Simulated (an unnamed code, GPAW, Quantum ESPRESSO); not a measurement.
# AgI: valence-band photoemission, part 2 of 8

Wanted: projected DOS of AgI, weighted into photoemission and X-ray emission spectra, at several levels of theory.

unnamed code, Quantum ESPRESSO 7.5 and GPAW 26.7.0; DFT, PBE, plane-wave PAW, default files, scalar-relativistic (the session's first sound run).

So far: The structure; Self-consistent run, DOS and bands.

The database entry behind the starting cell is an old determination (1935), so it need not match the best structure at ambient conditions.

## (2) Self-consistent run, DOS and bands (continued)

Valence density in the ac plane at fractional y = 0.333, with atoms of I and Ag within 0.2 Å of it. It is the smooth field of the valence electrons, not physical close to the nuclei.

Values in e/Å³, 22 rows by 14 columns, each cell a mean:
```
 0  0  0  0  0  0  1  2  8 13 10  3  1  0
 0  0  0  0  0  0  0  1  2  4  3  1  0  0
 0  0  0  0  0  0  0  0  1  1  1  0  0  0
 0  0  0  0  0  0  0  0  0  0  0  0  0  0
 0  0  0  0  0  0  0  0  0  0  0  0  0  0
 0  0  0  0  0  0  0  1  1  2  2  1  0  0
 0  0  0  0  0  0  0  2  6  9  7  3  1  0
 0  0  0  0  0  0  1  4 12 18 14  5  1  0
 0  0  0  0  0  0  1  3 10 16 12  4  1  0
 0  0  0  0  0  0  0  1  4  7  5  2  0  0
 0  0  0  0  0  0  0  0  1  1  1  0  0  0
 0  0  0  0  0  0  0  0  0  0  0  0  0  0
 0  0  0  0  0  0  0  0  0  0  0  0  0  0
 0  0  0  0  0  0  0  0  0  0  0  0  0  0
 0  0  0  0  0  0  0  0  0  0  0  0  0  0
 0  0  0  0  0  0  0  0  0  0  0  0  0  0
 0  0  0  0  0  0  0  0  0  0  0  0  0  0
 0  0  0  0  0  0  0  0  0  0  0  0  0  0
 0  0  0  0  0  0  0  0  0  1  0  0  0  0
 0  0  0  0  0  0  0  1  1  2  1  1  0  0
 0  0  0  0  0  0  1  1  5  9  7  2  1  0
 0  0  0  0  0  0  1  2 11 17 13  4  1  0
```
Columns run along a (4.6 Å), rows up along c (7.5 Å). Atoms in or near the plane, at fractional coordinates: I at (0.67, 0.00), Ag at (0.67, 0.63).

Electrostatic potential energy in the ac plane at fractional y = 0.333, with atoms of I and Ag within 0.2 Å of it. With pseudopotentials it is smooth inside the atoms' cores, unlike the true potential.

Ten even steps from '_' (-24 eV) to '@' (12 eV), each cell a mean:
```
@@@@@@@@@@%%++--##@@%%====%%
@@@@@@@@@@@@##==--++==--**%%
@@@@@@@@@@@@%%##++====**%%@@
@@@@@@@@@@@@@@%%%%##%%%%@@@@
@@@@@@@@@@@@@@%%%%####%%@@@@
@@@@@@@@@@@@%%##==----**%%@@
@@@@@@@@@@@@##--______::**@@
@@@@@@@@@@@@**::________++%%
@@@@@@@@@@%%**::______..++%%
@@@@%%%%@@@@##==..__..--##%%
@@%%%%%%@@@@%%##++==++##%%@@
@@%%%%%%@@@@@@@@%%%%%%@@@@@@
@@@@@@@@@@@@@@@@@@@@@@@@@@@@
@@@@@@@@@@@@@@@@@@@@@@@@@@@@
@@@@@@@@@@@@@@@@@@@@@@@@@@@@
@@@@@@@@@@@@@@@@@@@@@@@@@@@@
@@@@@@@@@@@@@@@@@@@@@@@@@@@@
@@@@@@@@@@@@@@@@@@@@@@@@@@@@
@@@@@@@@@@@@@@%%******##%%@@
@@@@@@@@@@@@##++------==##%%
@@@@@@@@@@%%**--++%%##--++%%
@@@@@@@@@@%%++==%%@@@@====##
```
Columns run along a (4.6 Å; values clipped at the 3rd and 97th percentile), rows up along c (7.5 Å). Atoms in or near the plane, at fractional coordinates: I at (0.67, 0.00), Ag at (0.67, 0.63).

Recipe: projected DOS times atomic cross section and asymmetry factor (unpolarised light, 60° from the beam), occupied states only, Fermi edge at 77 K, a Lorentzian width of 0.05 eV growing by 0 eV per eV of binding energy, and a resolution of 0.6 eV. Curves are cut 10 eV under the photon energy, above any shell that the free atom's threshold puts out of reach, or at the lower edge of the window: 11.2 eV at 21.2 eV, 14.3 eV at 60 eV, 14.3 eV at 1253.6 eV, 14.3 eV at 1486.7 eV and 14.3 eV at 9251.7 eV. A star in tables and legends marks shells that hold the states left over by the projection (0.7 % of the filled ones), a stand-in for orbitals that the files don't project on. Matrix elements of the solid and inelastic losses aren't modelled, nor non-dipole terms, which matter above 3 keV.

How the area divides among the shells (%):

```
shell  21.2 eV  60 eV  1253.6 eV  1486.7 eV  9251.7 eV
 I 5s      0.0    0.8        6.2        7.1       32.5
 I 5p     38.7    2.1       13.7       15.4       37.8
Ag 5s      0.0    0.1        0.5        0.6        2.7
Ag 4d     61.2   97.0       79.5       76.9       26.9
```

At this level the gap is 1.38 eV on the path.

## (3) With spin–orbit coupling

This step: DFT, PBE, plane-wave PAW, default files, with spin-orbit coupling (unnamed code).

Spin–orbit coupling splits and shifts levels of heavy atoms, so the bands are solved again with spinors.

Contents of input.yaml:

```yaml
crystal:
  lattice:
    - [4.59, 0.0, 0.0]
    - [-2.295, 3.9750566034, 0.0]
    - [0.0, 0.0, 7.52]
  atoms:
    - { symbol: I, position: [0.3333333333, 0.6666666667, 0.5] }
    - { symbol: I, position: [0.6666666667, 0.3333333333, 0.0] }
    - { symbol: Ag, position: [0.3333333333, 0.6666666667, 0.13] }
    - { symbol: Ag, position: [0.6666666667, 0.3333333333, 0.63] }
kpoints:
  mp_grid: { grid: [6, 6, 4] }
  band_path:
    path:
      - [[0.0, 0.0, 0.0], [0.5, 0.0, 0.0], [0.333333, 0.333333, 0.0], [0.0, 0.0, 0.0], [0.0, 0.0, 0.5], [0.5, 0.0, 0.5], [0.333333, 0.333333, 0.5], [0.0, 0.0, 0.5]]
      - [[0.5, 0.0, 0.5], [0.5, 0.0, 0.0]]
      - [[0.333333, 0.333333, 0.5], [0.333333, 0.333333, 0.0]]
    npoints: 10
scf:
  occupations: { method: fermi_dirac, width: 0.02 }
  n_extra_bands: 24
hamiltonian:
  xc: pbe
  pseudopotentials: { kind: paw_fr }
output:
  forces: true
  stress: true
  dos:
    projected: true
    de: 0.05
    e_range: [-28, 12]
    nscf_kmesh: { grid: [12, 12, 6] }
    method: { smearing: { sigma: 0.08, scheme: gaussian } }
  fatbands: true
magnetization:
  noncollinear: true
  spin_orbit: true
```

Started as:

```console
dft run input.yaml --threads 4 --pin off --max-ram 8192MiB --backend cpu --events-out ev --progress --plain --runs-dir out
```

Numbers of over 12 decimals in the logs are rounded to 6 here.

Log:

```text
[...]
non-collinear run that drives no moment, with spin-orbit: no starting moment large enough to seed its density (crystal.atoms[].spin), no starting occupations that ask for one, no magnetisation constraint and no magnetic field, so the semilocal B_xc is pinned to zero
Crystal: 4 atoms, lattice volume = 137.206 Å³
Basis set: ecut = 420 eV, 2731 PW (Γ), exchange–correlation on 64×64×108 points (8 copies of the dense FFT grid, shifted against one another)
Bands: 96, of which v1, the nominal top of the filled ones, is band 72 counted from 1 (71 counted from 0)
Symmetry: 12 space group operations + 12 with time reversal
[...]
k-points: 21 of 144 (time reversal used)
Projection manifold: j_resolved (fully-relativistic pseudo-atomic orbitals)
[...]
SCF iter   1: F=—  HF=-30220.256779 eV  |F-HF|=—  |Δ(HF+E_count)|=         —  Δρ=4.63e-2  dr2=4.51e0  dr2_m=0.00e0 (ungated)  ethr=3.10e-3  |M|=0.00e0 ∫|m|=0.00e0 μB  |m|>n=0.0e0 m-floor=0.0e0 τ_xc=0.0e0  β_m=0.30  ⟨swp⟩=8.7  Hψ=10747  notcnv=0  defer=122
[...]
spin=Noncollinear: Resta preconditioning applied to the charge; magnetization (m_x, m_y, m_z) channels mix plain (no charge-response kernel on spin).
SCF iter   2: F=—  HF=-30219.119566 eV  |F-HF|=—  |Δ(HF+E_count)|=    1.14e0  Δρ=2.17e-2  dr2=1.24e0  dr2_m=0.00e0 (ungated)  ethr=3.10e-3  |M|=0.00e0 ∫|m|=0.00e0 μB  |m|>n=0.0e0 m-floor=0.0e0 τ_xc=0.0e0  β_m=0.44  ⟨swp⟩=3.0  Hψ=2971  notcnv=0  defer=388
[...]
SCF iter   9: F=-30218.732322 eV  HF=-30218.732322 eV  |F-HF|=1.38e-8  |Δ(HF+E_count)|=   5.32e-7  Δρ=3.25e-6  dr2=1.56e-8  dr2_m=0.00e0 (ungated)  ethr=1.39e-10  |M|=0.00e0 ∫|m|=0.00e0 μB  |m|>n=0.0e0 m-floor=0.0e0 τ_xc=0.0e0  ⟨swp⟩=14.0  Hψ=11886  notcnv=0
SCF 1 converged in 9 iterations: F = -30218.732322 eV  dr2 = 1.56e-8
[...]
NSCF: frozen V_eff on 93 k-points
[...]
SCF converged after 9 iterations
Magnetization: |M| = 0.0000 μB,  M = (+0.0000, +0.0000, +0.0000) μB
Absolute magnetization: 0.0000 μB (∫|m|)
  site 0: m = (+0.0000, +0.0000, +0.0000) μB, |m| = 0.0000 μB  (R = 1.15 Å)
  site 1: m = (+0.0000, +0.0000, +0.0000) μB, |m| = 0.0000 μB  (R = 1.15 Å)
  site 2: m = (+0.0000, +0.0000, +0.0000) μB, |m| = 0.0000 μB  (R = 1.15 Å)
  site 3: m = (+0.0000, +0.0000, +0.0000) μB, |m| = 0.0000 μB  (R = 1.15 Å)
Free energy (F): -30218.732322 eV
[...]
Internal energy: -30218.732322 eV  (E = F + TS)
E sigma→0 (E₀):  -30218.732322 eV
Fermi energy:    7.580627 eV
[...]
--- Forces (eV/Å), atoms counted from 1 ---
  atom   1  I      0.00000000    -0.00000000     0.08158518
  atom   2  I     -0.00000000     0.00000000     0.08158518
  atom   3  Ag     0.00000000    -0.00000000    -0.08162106
  atom   4  Ag     0.00000000     0.00000000    -0.08162106
  max |Σ_I F_I| component: 7.17e-5 eV/Å
--- Stress (GPa, compression-positive) ---
        1.632449       0.000000      -0.000000
       -0.000000       1.632449       0.000000
       -0.000000       0.000000       2.251231
  P = ⅓ Tr σ = 1.8387 GPa (18.387 kbar)
--- Band table (eV; the first three rows and the last of 21) ---
  k-point 0: bands = [... 68 lower, 6.9739, 6.9739, 7.0060, 7.0060, 8.1515, 8.1515, 9.4681, 9.4681, ... 20 higher]
  k-point 1: bands = [... 68 lower, 6.5513, 6.5513, 6.8835, 6.8835, 8.8298, 8.8298, 9.5122, 9.5122, ... 20 higher]
  k-point 2: bands = [... 68 lower, 6.5960, 6.5960, 6.5960, 6.5960, 9.4675, 9.4675, 9.4675, 9.4675, ... 20 higher]
  k-point 20: bands = [... 68 lower, 5.6393, 5.6393, 5.7021, 5.7021, 10.6484, 10.6484, 10.7572, 10.7572, ... 20 higher]
```

The job ended after 54 s (4 threads of AMD EPYC 9B45 (Zen 5), shared host; peak memory 1.8 GiB).

This step gave:

| Property | Result |
| --- | --- |
| free energy | -30218.7323 eV |
| Fermi energy | 7.581 eV |
| pressure | 1.839 GPa |
| gap on the k-mesh | 1.145 eV |
| share of occupied states in no projected shell | 0.0074 of the occupied states in the window |
| gap on the path | 1.145 eV |
| least direct gap on the path | 1.145 eV |

The electronic bands at the labelled points (eV, zero at the valence-band maximum; v1 is the highest filled band, c1 the lowest empty one):

```
    point     v4     v3     v2     v1    c1    c2    c3    c4
        Γ  -0.03  -0.03   0.00   0.00  1.15  1.15  2.46  2.46
  halfway  -0.77  -0.73  -0.46  -0.38  2.54  2.55  3.38  3.49
        M  -1.28  -1.28  -0.85  -0.85  3.10  3.10  3.40  3.40
  halfway  -1.50  -1.36  -1.19  -1.09  3.51  3.66  3.98  4.06
        K  -1.73  -1.67  -1.45  -1.45  3.96  4.11  4.11  4.32
  halfway  -0.89  -0.86  -0.64  -0.56  2.86  2.91  3.75  3.93
        Γ  -0.03  -0.03   0.00   0.00  1.15  1.15  2.46  2.46
  halfway  -0.46  -0.46  -0.12  -0.12  1.82  1.82  2.51  2.51
        A  -0.41  -0.41  -0.41  -0.41  2.46  2.46  2.46  2.46
  halfway  -0.98  -0.98  -0.97  -0.97  3.24  3.24  3.33  3.33
        L  -1.30  -1.30  -1.30  -1.30  3.02  3.02  3.02  3.02
  halfway  -1.41  -1.41  -1.28  -1.28  3.38  3.38  3.47  3.47
        H  -1.37  -1.37  -1.30  -1.30  3.64  3.64  3.75  3.75
  halfway  -1.18  -1.18  -1.14  -1.14  3.47  3.47  3.60  3.60
        A  -0.41  -0.41  -0.41  -0.41  2.46  2.46  2.46  2.46
jump to L  -1.30  -1.30  -1.30  -1.30  3.02  3.02  3.02  3.02
  halfway  -1.27  -1.27  -0.98  -0.98  2.86  2.86  3.38  3.38
        M  -1.28  -1.28  -0.85  -0.85  3.10  3.10  3.40  3.40
jump to H  -1.37  -1.37  -1.30  -1.30  3.64  3.64  3.75  3.75
  halfway  -1.58  -1.52  -1.49  -1.49  3.79  4.04  4.09  4.09
        K  -1.73  -1.67  -1.45  -1.45  3.96  4.11  4.11  4.32
```

Of the projections kept (I s, I p, Ag s, Ag d, not projected), the largest for each band there; the rest of the weight can lie on other orbitals:

```
point        v4        v3        v2        v1         c1                  c2                  c3                  c4
    Γ  I p 0.72  I p 0.72  I p 0.73  I p 0.73  Ag s 0.80           Ag s 0.80           Ag s 0.61           Ag s 0.61
    M  I p 0.56  I p 0.56  I p 0.69  I p 0.69  Ag s 0.64           Ag s 0.64  not projected 0.49  not projected 0.49
    K  I p 0.55  I p 0.60  I p 0.62  I p 0.62  Ag s 0.69  not projected 0.96  not projected 0.96           Ag s 0.66
    Γ  I p 0.72  I p 0.72  I p 0.73  I p 0.73  Ag s 0.80           Ag s 0.80           Ag s 0.61           Ag s 0.61
    A  I p 0.72  I p 0.72  I p 0.72  I p 0.72  Ag s 0.63           Ag s 0.63           Ag s 0.63           Ag s 0.63
    L  I p 0.69  I p 0.69  I p 0.69  I p 0.69  Ag s 0.44           Ag s 0.44           Ag s 0.44           Ag s 0.44
```

Side by side:

```
                         quantity  this run  base run  difference
             gap on the path (eV)    1.1454    1.3756      -0.230
least direct gap on the path (eV)    1.1454    1.3756      -0.230
           gap on the k-mesh (eV)    1.1454    1.3756      -0.230
```

The two runs differ clearly in the gap on the path: 1.15 eV against 1.38 eV.

[end of part 2 of 8]

[Logs are printed without paths, hosts, clocks, repeated set-up lines and the standing remarks that a program may print on its own settings, such as how far it seeks lower states.]

[Hosts, paths, dates, database ids (printed as entryN), source tags and the programs' standing remarks are cut or masked in the printed files.]

[Maps of the electrostatic potential energy from the unnamed code leave out the sawtooth potential of an applied field or a dipole correction, so their vacuum need not be flat; work functions include it.]

[Peak lists hold at most the 14 tallest peaks of each spectrum; further lines can be left out.]
